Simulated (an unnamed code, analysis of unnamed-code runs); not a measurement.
# Migration in ScOF (P2_1/c): V_O hop (2.6 Å), charge +2, part 2 of 2

How high is the barrier when O changes place in ScOF (P2_1/c)? The case: V_O hop (2.6 Å), charge +2, in a cell of 48 host atoms with 1 O taken out.

unnamed code; plane-wave PAW DFT, PBEsol; nudged elastic band between two relaxed defect structures at fixed charge in a uniform background.

So far: Starting point; Relaxation of the start point, charge +2; Relaxation of the end point, charge +2.

### Step 4. Nudged elastic band, charge +2

3 movable images are laid between the ends on a pair-potential path, which keeps atoms from colliding in the first guess. Each image feels the true force across the path and a spring force along it. The highest image is set to climb to the top of the path.

This step: plane-wave PAW DFT, PBEsol; nudged elastic band between two relaxed defect structures at fixed charge in a uniform background.

Contents of qp2_c48k1s.neb/input.yaml:

```yaml
crystal:
  lattice:
    - [-6.0530124, 5.12448978, 5.14087464]
    - [4.25451339, -5.12448978, 5.1297129]
    - [6.0530124, 5.12448978, -5.14087464]
  atoms:
    - { symbol: Sc, position: [0.35465055, 0.48739432, 0.5772981] }
    - { symbol: Sc, position: [0.38554656, 0.99187787, 0.08527407] }
    - { symbol: Sc, position: [0.87802122, 0.49093246, 0.08318129] }
    - { symbol: Sc, position: [0.87914063, 0.98757976, 0.58138556] }
    - { symbol: Sc, position: [0.08962691, 0.26038114, 0.14032054] }
    - { symbol: Sc, position: [0.09117414, 0.76139986, 0.64093524] }
    - { symbol: Sc, position: [0.5888156, 0.23262825, 0.63910945] }
    - { symbol: Sc, position: [0.591945, 0.75809357, 0.13620518] }
    - { symbol: Sc, position: [0.11868836, 0.01025505, 0.41738848] }
    - { symbol: Sc, position: [0.12101493, 0.50900658, 0.9161712] }
    - { symbol: Sc, position: [0.61920405, 0.00645289, 0.9173151] }
    - { symbol: Sc, position: [0.61982992, 0.50720097, 0.39530271] }
    - { symbol: Sc, position: [0.40836342, 0.2400735, 0.85749935] }
    - { symbol: Sc, position: [0.40655941, 0.73430516, 0.35795361] }
    - { symbol: Sc, position: [0.90092537, 0.23681413, 0.358128] }
    - { symbol: Sc, position: [0.93834701, 0.76632107, 0.88552825] }
    - { symbol: O, position: [0.3954039, 0.29119924, 0.64357716] }
    - { symbol: O, position: [0.37931425, 0.77685406, 0.14575552] }
    - { symbol: O, position: [0.87877423, 0.27734905, 0.14407909] }
    - { symbol: O, position: [0.86199775, 0.76203536, 0.64628688] }
    - { symbol: O, position: [0.38178423, 0.47539511, 0.37027334] }
    - { symbol: O, position: [0.36611262, 0.97094506, 0.85054475] }
    - { symbol: O, position: [0.84611961, 0.48371965, 0.83691757] }
    - { symbol: O, position: [0.86677646, 0.97138355, 0.35223636] }
    - { symbol: O, position: [0.11575464, 0.22386306, 0.35652691] }
    - { symbol: O, position: [0.12716186, 0.72829681, 0.86110553] }
    - { symbol: O, position: [0.62136863, 0.2186844, 0.85596799] }
    - { symbol: O, position: [0.61907895, 0.7174265, 0.34758781] }
    - { symbol: O, position: [0.13211305, 0.02796026, 0.64880249] }
    - { symbol: O, position: [0.13035126, 0.52257274, 0.14330307] }
    - { symbol: O, position: [0.63063359, 0.02478876, 0.14657563] }
    - { symbol: F, position: [0.48543693, 0.29467984, 0.12520595] }
    - { symbol: F, position: [0.48329836, 0.79476962, 0.63346713] }
    - { symbol: F, position: [0.97911239, 0.29654328, 0.63175187] }
    - { symbol: F, position: [0.99919439, 0.80362621, 0.14194423] }
    - { symbol: F, position: [0.33016341, 0.44917159, 0.93116144] }
    - { symbol: F, position: [0.33315797, 0.94405812, 0.44097976] }
    - { symbol: F, position: [0.83248259, 0.45243038, 0.43086339] }
    - { symbol: F, position: [0.83766957, 0.94922385, 0.94209633] }
    - { symbol: F, position: [0.00923791, 0.19723652, 0.86543949] }
    - { symbol: F, position: [0.00959095, 0.70033688, 0.36693136] }
    - { symbol: F, position: [0.53061538, 0.23677543, 0.39728501] }
    - { symbol: F, position: [0.51954407, 0.6979046, 0.86515164] }
    - { symbol: F, position: [0.1778938, 0.05834825, 0.07521355] }
    - { symbol: F, position: [0.16022547, 0.54886231, 0.56618402] }
    - { symbol: F, position: [0.66378718, 0.03543095, 0.56011197] }
    - { symbol: F, position: [0.66533739, 0.54612043, 0.06057226] }
total_charge: 2
basis:
  ecutwfc: 420
  xc_grid: 2
hamiltonian:
  xc: pbesol
kpoints:
  mp_grid: { grid: [1, 1, 1], shift: [0.25, 0.25, 0.25] }
scf:
  occupations: { method: fixed }
  max_iter: 100
output:
  forces: true
neb:
  images: 3
  f_tol: 0.04
  climbing: true
  initial_path: idpp
  max_iterations: 45
  order_check: false
  final_atoms:
    - { symbol: Sc, position: [0.37925126, 0.49048417, 0.60462245] }
    - { symbol: Sc, position: [0.37986473, 0.99123148, 0.08249183] }
[... 4 atom lines left out ...]
    - { symbol: Sc, position: [0.59255522, 0.26347982, 0.64192613] }
[... 4 atom lines left out ...]
    - { symbol: Sc, position: [0.64439323, 0.51024642, 0.42251153] }
[... 1 atom line left out ...]
    - { symbol: Sc, position: [0.41031902, 0.76519931, 0.36077905] }
[... 2 atom lines left out ...]
    - { symbol: O, position: [0.38002824, 0.28030568, 0.65233678] }
[... 2 atom lines left out ...]
    - { symbol: O, position: [0.88335782, 0.77378389, 0.643305] }
    - { symbol: O, position: [0.61725694, 0.52240141, 0.62959461] }
[... 3 atom lines left out ...]
    - { symbol: O, position: [0.13704966, 0.23568543, 0.35359861] }
[... 2 atom lines left out ...]
    - { symbol: O, position: [0.60364544, 0.70650064, 0.35633255] }
[... 4 atom lines left out ...]
    - { symbol: F, position: [0.4682963, 0.761151, 0.60268461] }
[... 8 atom lines left out ...]
    - { symbol: F, position: [0.51573597, 0.20285063, 0.36644648] }
    - { symbol: F, position: [0.51340004, 0.70303607, 0.87460451] }
[... 3 atom lines left out ...]
    - { symbol: F, position: [0.66898687, 0.54867113, 0.0687904] }
```

Command:

```sh
> dft run input.yaml --threads 8 --pin off --max-ram 14131MiB --backend cpu --events-out ev --progress --plain --runs-dir out
```

Numbers of over 12 decimals in the logs are rounded to 6 here.

The program printed:

```text
[...]
Warning: neb: disabling space-group detection — the band's intermediate images generally break the endpoint symmetry, so the full k-mesh is solved, and no spatial operation symmetrises the density, except that a semilocal band can use its path's symmetry [...]
[...]
parallel-image band execution: 3 concurrent image workers
NEB image 0
Crystal: 47 atoms, lattice volume = 542.398 Å³
Basis set: ecut = 420 eV, 10587 PW (Γ), exchange–correlation on 128×120×128 points (8 copies of the dense FFT grid, shifted against one another)
Bands: 235, of which v1, the nominal top of the filled ones, is band 188 counted from 1 (187 counted from 0)
Symmetry: 1 space group operations
k-points: 1
[...]
SCF iter   1: F=—  HF=-55117.218106 eV  |F-HF|=—  |Δ(HF+E_count)|=         —  Δρ=1.08e-2  dr2=8.92e-1  ethr=1.77e-3  ⟨swp⟩=5.0  Hψ=722  notcnv=0  defer=43
[...]
SCF iter  10: F=-55117.030830 eV  HF=-55117.030830 eV  |F-HF|=4.45e-9  |Δ(HF+E_count)|=   1.91e-7  Δρ=2.98e-6  dr2=4.77e-8  ethr=2.66e-11  ⟨swp⟩=4.0  Hψ=699  notcnv=0
SCF 1 converged in 10 iterations: F = -55117.030830 eV  dr2 = 4.77e-8
[...]
NSCF: frozen V_eff on 1 k-points
NEB image 4
SCF iter   1: F=—  HF=-55117.217818 eV  |F-HF|=—  |Δ(HF+E_count)|=         —  Δρ=1.08e-2  dr2=8.92e-1  ethr=1.77e-3  ⟨swp⟩=5.0  Hψ=721  notcnv=0  defer=43
[...]
SCF iter  10: F=-55117.030765 eV  HF=-55117.030765 eV  |F-HF|=3.52e-9  |Δ(HF+E_count)|=   1.91e-7  Δρ=3.02e-6  dr2=4.88e-8  ethr=2.66e-11  ⟨swp⟩=4.0  Hψ=699  notcnv=0
SCF 2 converged in 10 iterations: F = -55117.030765 eV  dr2 = 4.88e-8
[...]
NEB end point (image 0): max|allowed force component| = 9.556e-3 eV/Å (the criterion of neb.relax_end_points is 1.000e-2)
NEB end point (image 4): max|allowed force component| = 1.647e-2 eV/Å (the criterion of neb.relax_end_points is 1.000e-2)
NEB image 1
SCF iter   1: F=—  HF=-55116.381993 eV  |F-HF|=—  |Δ(HF+E_count)|=         —  Δρ=1.10e-2  dr2=8.89e-1  ethr=1.77e-3  ⟨swp⟩=4.0  Hψ=722  notcnv=0  defer=43
[...]
SCF iter  11: F=-55116.197043 eV  HF=-55116.197043 eV  |F-HF|=8.17e-9  |Δ(HF+E_count)|=   1.31e-9  Δρ=1.21e-6  dr2=8.98e-9  ethr=2.66e-11  ⟨swp⟩=4.0  Hψ=608  notcnv=0
SCF 3 converged in 11 iterations: F = -55116.197043 eV  dr2 = 8.98e-9
NEB image 2
SCF iter   1: F=—  HF=-55115.794062 eV  |F-HF|=—  |Δ(HF+E_count)|=         —  Δρ=1.11e-2  dr2=8.86e-1  ethr=1.77e-3  ⟨swp⟩=4.0  Hψ=723  notcnv=0  defer=44
[...]
SCF iter  11: F=-55115.610865 eV  HF=-55115.610865 eV  |F-HF|=6.94e-9  |Δ(HF+E_count)|=   2.50e-9  Δρ=1.13e-6  dr2=8.36e-9  ethr=2.66e-11  ⟨swp⟩=4.0  Hψ=609  notcnv=0
SCF 4 converged in 11 iterations: F = -55115.610865 eV  dr2 = 8.36e-9
NEB image 3
SCF iter   1: F=—  HF=-55116.391355 eV  |F-HF|=—  |Δ(HF+E_count)|=         —  Δρ=1.09e-2  dr2=8.79e-1  ethr=1.77e-3  ⟨swp⟩=4.0  Hψ=721  notcnv=0  defer=43
[...]
SCF iter  11: F=-55116.207497 eV  HF=-55116.207497 eV  |F-HF|=8.21e-9  |Δ(HF+E_count)|=   1.96e-9  Δρ=1.22e-6  dr2=9.03e-9  ethr=2.66e-11  ⟨swp⟩=4.0  Hψ=562  notcnv=0
SCF 5 converged in 11 iterations: F = -55116.207497 eV  dr2 = 9.03e-9
NEB iter   1: max|band force component| = 1.802e0 eV/Å  barrier→ = 1.4200 eV  barrier← = 1.4199 eV  Δτ_max = 0.1967 Å  (53 SCF iters)
NEB image 1
[...]
iter 1 solved again at ethr=5.64e-5 eV; its pass at ethr=3.10e-3 eV (dr2=2.12e-1 eV) is discarded
[...]
SCF iter   9: F=-55116.477698 eV  HF=-55116.477698 eV  |F-HF|=4.57e-8  |Δ(HF+E_count)|=   2.11e-7  Δρ=2.67e-6  dr2=5.20e-8  ethr=2.66e-11  ⟨swp⟩=3.0  Hψ=743  notcnv=0
SCF 6 converged in 9 iterations: F = -55116.477698 eV  dr2 = 5.20e-8
NEB image 2
[...]
SCF iter   9: F=-55116.060382 eV  HF=-55116.060382 eV  |F-HF|=6.07e-8  |Δ(HF+E_count)|=   4.60e-7  Δρ=3.13e-6  dr2=6.94e-8  ethr=2.66e-11  ⟨swp⟩=3.0  Hψ=739  notcnv=0
SCF 7 converged in 9 iterations: F = -55116.060382 eV  dr2 = 6.94e-8
NEB image 3
[...]
SCF iter   9: F=-55116.518512 eV  HF=-55116.518512 eV  |F-HF|=4.51e-8  |Δ(HF+E_count)|=   1.81e-7  Δρ=2.64e-6  dr2=4.52e-8  ethr=2.66e-11  ⟨swp⟩=3.0  Hψ=740  notcnv=0
SCF 8 converged in 9 iterations: F = -55116.518512 eV  dr2 = 4.52e-8
NEB iter   2: max|band force component| = 4.562e-1 eV/Å  barrier→ = 0.9704 eV  barrier← = 0.9704 eV  CI = image 2  Δτ_max = 0.0585 Å  (27 SCF iters)
NEB image 1
[...]
SCF iter   9: F=-55116.550873 eV  HF=-55116.550873 eV  |F-HF|=6.10e-9  |Δ(HF+E_count)|=   1.54e-9  Δρ=1.22e-6  dr2=8.16e-9  ethr=2.66e-11  ⟨swp⟩=4.0  Hψ=628  notcnv=0
SCF 9 converged in 9 iterations: F = -55116.550873 eV  dr2 = 8.16e-9
NEB image 2
[...]
SCF iter   9: F=-55116.118959 eV  HF=-55116.118959 eV  |F-HF|=8.03e-9  |Δ(HF+E_count)|=   2.72e-9  Δρ=1.58e-6  dr2=1.26e-8  ethr=2.66e-11  ⟨swp⟩=5.0  Hψ=641  notcnv=0
SCF 10 converged in 9 iterations: F = -55116.118959 eV  dr2 = 1.26e-8
NEB image 3
[...]
SCF iter   9: F=-55116.550016 eV  HF=-55116.550016 eV  |F-HF|=6.23e-9  |Δ(HF+E_count)|=   3.51e-9  Δρ=1.21e-6  dr2=7.98e-9  ethr=2.66e-11  ⟨swp⟩=4.0  Hψ=629  notcnv=0
SCF 11 converged in 9 iterations: F = -55116.550016 eV  dr2 = 7.98e-9
NEB iter   3: max|band force component| = 1.637e-1 eV/Å  barrier→ = 0.9119 eV  barrier← = 0.9118 eV  CI = image 2  Δτ_max = 0.0360 Å  (27 SCF iters)
[...]
NEB iter   4: max|band force component| = 7.857e-2 eV/Å  barrier→ = 0.8981 eV  barrier← = 0.8980 eV  CI = image 2  Δτ_max = 0.0253 Å  (24 SCF iters)
[...]
NEB iter   5: max|band force component| = 6.479e-2 eV/Å  barrier→ = 0.8925 eV  barrier← = 0.8925 eV  CI = image 2  Δτ_max = 0.0321 Å  (21 SCF iters)
[...]
NEB iter   6: max|band force component| = 7.052e-2 eV/Å  barrier→ = 0.8883 eV  barrier← = 0.8882 eV  CI = image 2  Δτ_max = 0.0161 Å  (23 SCF iters)
[...]
NEB iter   7: max|band force component| = 5.205e-2 eV/Å  barrier→ = 0.8864 eV  barrier← = 0.8863 eV  CI = image 2  Δτ_max = 0.0161 Å  (21 SCF iters)
NEB image 1
[...]
SCF iter   7: F=-55116.626286 eV  HF=-55116.626286 eV  |F-HF|=9.87e-9  |Δ(HF+E_count)|=   2.05e-8  Δρ=2.39e-6  dr2=2.86e-8  ethr=2.66e-11  ⟨swp⟩=5.0  Hψ=659  notcnv=0
SCF 24 converged in 7 iterations: F = -55116.626286 eV  dr2 = 2.86e-8
NEB image 2
[...]
SCF iter   7: F=-55116.145507 eV  HF=-55116.145507 eV  |F-HF|=3.57e-10  |Δ(HF+E_count)|=   1.15e-8  Δρ=1.92e-6  dr2=1.88e-8  ethr=2.66e-11  ⟨swp⟩=5.0  Hψ=576  notcnv=0
SCF 25 converged in 7 iterations: F = -55116.145507 eV  dr2 = 1.88e-8
NEB image 3
[...]
SCF iter   7: F=-55116.627118 eV  HF=-55116.627118 eV  |F-HF|=1.81e-8  |Δ(HF+E_count)|=   9.64e-9  Δρ=3.07e-6  dr2=4.09e-8  ethr=2.66e-11  ⟨swp⟩=3.0  Hψ=733  notcnv=0
SCF 26 converged in 7 iterations: F = -55116.627118 eV  dr2 = 4.09e-8
NEB image 1
[...]
NEB image 3
[...]
NEB image 2
[...]
the band table was solved once a step of the walk had ended and its energy, with any forces and stress, was formed, with the checks that follow a solve (1027 applications of the Hamiltonian). They found nothing against the state; [...]
NEB iter   8: max|band force component| = 3.822e-2 eV/Å  barrier→ = 0.8853 eV  barrier← = 0.8853 eV  CI = image 2  Δτ_max = 0.0000 Å  (21 SCF iters)
SCF converged after 7 iterations
Free energy (F): -55116.145507 eV
[...]
Internal energy: -55116.145507 eV  (E = F + TS)
E sigma→0 (E₀):  -55116.145507 eV
Fermi energy:    7.228258 eV
[...]
--- Forces (eV/Å), atoms counted from 1 ---
  atom   1  Sc     0.00598113    -0.01137366     0.00945416
  atom   2  Sc    -0.01104323    -0.01136990    -0.00670287
  [... 9 atoms left out ...]
  atom  12  Sc    -0.01224560     0.01164819     0.00041186
  [... 1 atom left out ...]
  atom  14  Sc     0.00068664    -0.00275626     0.01287496
  [... 2 atoms left out ...]
  atom  17  O      0.00058989     0.00000531    -0.00212244
  [... 2 atoms left out ...]
  atom  20  O      0.00198633     0.00099069    -0.00631619
  atom  21  O      0.01317788    -0.00011610    -0.01327147
  [... 3 atoms left out ...]
  atom  25  O     -0.00038329     0.00714671     0.00202056
  [... 2 atoms left out ...]
  atom  28  O      0.00952814    -0.00779964     0.00345264
  [... 4 atoms left out ...]
  atom  33  F     -0.01761122    -0.00151934    -0.00818518
  [... 8 atoms left out ...]
  atom  42  F      0.00305950     0.00059950     0.00687616
  [... 5 atoms left out ...]
  max |Σ_I F_I| component: 1.27e-5 eV/Å
--- Band table (eV) ---
[...]
this run last wrote the band of iteration 8 to <dir>
--- NEB band (5 images, 8 band iterations, 217 SCF iterations) ---
  forward barrier  = 0.885323 eV
  backward barrier = 0.885258 eV
  climbing image's point = of an order that was not read
  energies are F+E_penalty+E_count in eV, relative to image 0
  image     s (Å)  Δ vs image 0  max|band force component| (eV/Å)
      0    0.0000      0.000000                                 —
      1    0.7424      0.404543                          3.822e-2
  *   2    1.4845      0.885323                          1.671e-2
      3    2.2233      0.403712                          3.311e-2
      4    2.9621      0.000065                                 —
  climbing-image geometry (image 2):
  cell:  # Å, volume = 542.3979 Å³
    - [-6.0530124, 5.12448978, 5.14087464]
    - [4.25451339, -5.12448978, 5.1297129]
    - [6.0530124, 5.12448978, -5.14087464]
  atoms:
    - { symbol: Sc, position: [0.359969, 0.487592, 0.596443] }
    - { symbol: Sc, position: [0.388106, 0.994820, 0.090346] }
    - { symbol: Sc, position: [0.875582, 0.489021, 0.080306] }
    - { symbol: Sc, position: [0.881087, 0.988513, 0.583587] }
    - { symbol: Sc, position: [0.064699, 0.237980, 0.122746] }
    - { symbol: Sc, position: [0.097614, 0.763417, 0.642354] }
    - { symbol: Sc, position: [0.585319, 0.244377, 0.633825] }
    - { symbol: Sc, position: [0.592184, 0.758565, 0.140260] }
    - { symbol: Sc, position: [0.118012, 0.009188, 0.416218] }
    - { symbol: Sc, position: [0.123490, 0.508691, 0.919521] }
    - { symbol: Sc, position: [0.610826, 0.002797, 0.909446] }
    - { symbol: Sc, position: [0.639164, 0.510042, 0.403406] }
    - { symbol: Sc, position: [0.406838, 0.239088, 0.859543] }
    - { symbol: Sc, position: [0.413803, 0.753169, 0.366099] }
    - { symbol: Sc, position: [0.901372, 0.234233, 0.357408] }
    - { symbol: Sc, position: [0.934119, 0.759587, 0.876873] }
    - { symbol: O, position: [0.386075, 0.280897, 0.647510] }
    - { symbol: O, position: [0.379569, 0.777566, 0.148566] }
    - { symbol: O, position: [0.870031, 0.270718, 0.136357] }
    - { symbol: O, position: [0.881160, 0.771707, 0.648768] }
    - { symbol: O, position: [0.500083, 0.499396, 0.500433] }
    - { symbol: O, position: [0.368481, 0.975749, 0.855748] }
    - { symbol: O, position: [0.852954, 0.481889, 0.841664] }
    - { symbol: O, position: [0.866685, 0.970913, 0.352993] }
    - { symbol: O, position: [0.118006, 0.226117, 0.350977] }
    - { symbol: O, position: [0.128992, 0.727047, 0.863529] }
    - { symbol: O, position: [0.619480, 0.220128, 0.851392] }
    - { symbol: O, position: [0.613023, 0.716598, 0.352170] }
    - { symbol: O, position: [0.132444, 0.026920, 0.646860] }
    - { symbol: O, position: [0.146235, 0.515836, 0.158257] }
    - { symbol: O, position: [0.630490, 0.021871, 0.144063] }
    - { symbol: F, position: [0.468164, 0.293658, 0.124628] }
    - { symbol: F, position: [0.449665, 0.788550, 0.616768] }
    - { symbol: F, position: [0.979743, 0.295554, 0.632894] }
    - { symbol: F, position: [0.987318, 0.799169, 0.134626] }
    - { symbol: F, position: [0.331323, 0.453649, 0.928511] }
    - { symbol: F, position: [0.332218, 0.954943, 0.426283] }
    - { symbol: F, position: [0.841650, 0.453859, 0.428761] }
    - { symbol: F, position: [0.827167, 0.943557, 0.922978] }
    - { symbol: F, position: [0.011721, 0.198578, 0.865116] }
    - { symbol: F, position: [0.019426, 0.702319, 0.366938] }
    - { symbol: F, position: [0.549283, 0.209443, 0.383287] }
    - { symbol: F, position: [0.530872, 0.703837, 0.875254] }
    - { symbol: F, position: [0.171733, 0.054147, 0.076750] }
    - { symbol: F, position: [0.157585, 0.543940, 0.571146] }
    - { symbol: F, position: [0.667007, 0.042676, 0.573614] }
    - { symbol: F, position: [0.667749, 0.543973, 0.071362] }
```

Elapsed: 3.2 min, on 8 threads of Arm Neoverse N1, shared host; peak memory 2.5 GiB.

In the SCF lines HF is the Harris–Foulkes energy and dr2 the Hartree energy of the density residual, in eV; the loop may stop once dr2 is under the threshold and the program's other checks hold. Hψ counts applications of the Hamiltonian.

Images along the path:

```csv
image,path (Å),energy (eV),"O21: x, y, z (Å)"
0,0.000,0.0000,"1.953, 1.418, 2.498"
1,0.742,0.4045,"2.064, 1.897, 2.576"
2,1.485,0.8853,"2.127, 2.568, 2.560"
3,2.223,0.4037,"2.190, 3.235, 2.544"
4,2.962,0.0001,"2.297, 3.712, 2.616"
```

Read from the output:

| Quantity | Value |
| --- | --- |
| free energy | -55116.1455 eV |
| barrier forward | 0.8853 eV |
| barrier backward | 0.8853 eV |
| end less start | 6.49e-5 eV |
| hop length | 2.323 Å |

Track of the atom that was set to move:

```csv
image,x (Å),y (Å),z (Å),nearest neighbour,distance (Å)
0,1.953,1.418,2.498,Sc,2.05
1,2.064,1.897,2.576,Sc,1.94
2,2.127,2.568,2.56,Sc,1.884
3,2.19,3.235,2.544,Sc,1.942
4,2.297,3.712,2.616,Sc,2.05
```

The band met its tolerance of 0.04 eV/Å after 8 iterations, with image 2 on top (the start counts as 0). O21, which moves farthest between the ends, has 4 Sc at 2.05 to 2.19 Å nearest at the start and 2 Sc at 1.88 Å at the top.

### Step 5. Results

- barrier forward: 0.89 eV
- barrier backward: 0.89 eV
- end less start: 0.00 eV
- hop length: 2.32 Å
- band iterations, as the log counts them: 8

The top of the band lies 0.89 eV above the start and 0.89 eV above the end, which are alike in energy and neighbours. With an assumed prefactor of 1e13 per second it gives one hop a second along this one path at about 340 K; whether such hops link up through the crystal wasn't checked. At the top O21 stands 1.88 Å from its nearest Sc, 0.17 Å closer than at the start. The order of the top as a saddle was not checked for all atoms, so a bent path could be lower. No image-charge correction is applied; it largely cancels along a path if the charge stays localised alike. Limits: one k-point off the zone centre stands for the whole zone; periodic copies of the defect are only 8.4 Å apart.

[Logs are printed without paths, hosts, clocks, repeated set-up lines and the standing remarks that a program may print on its own settings, such as how far it seeks lower states.]

[Hosts, paths, dates, database ids (printed as entryN), source tags and the programs' standing remarks are cut or masked in the printed files.]
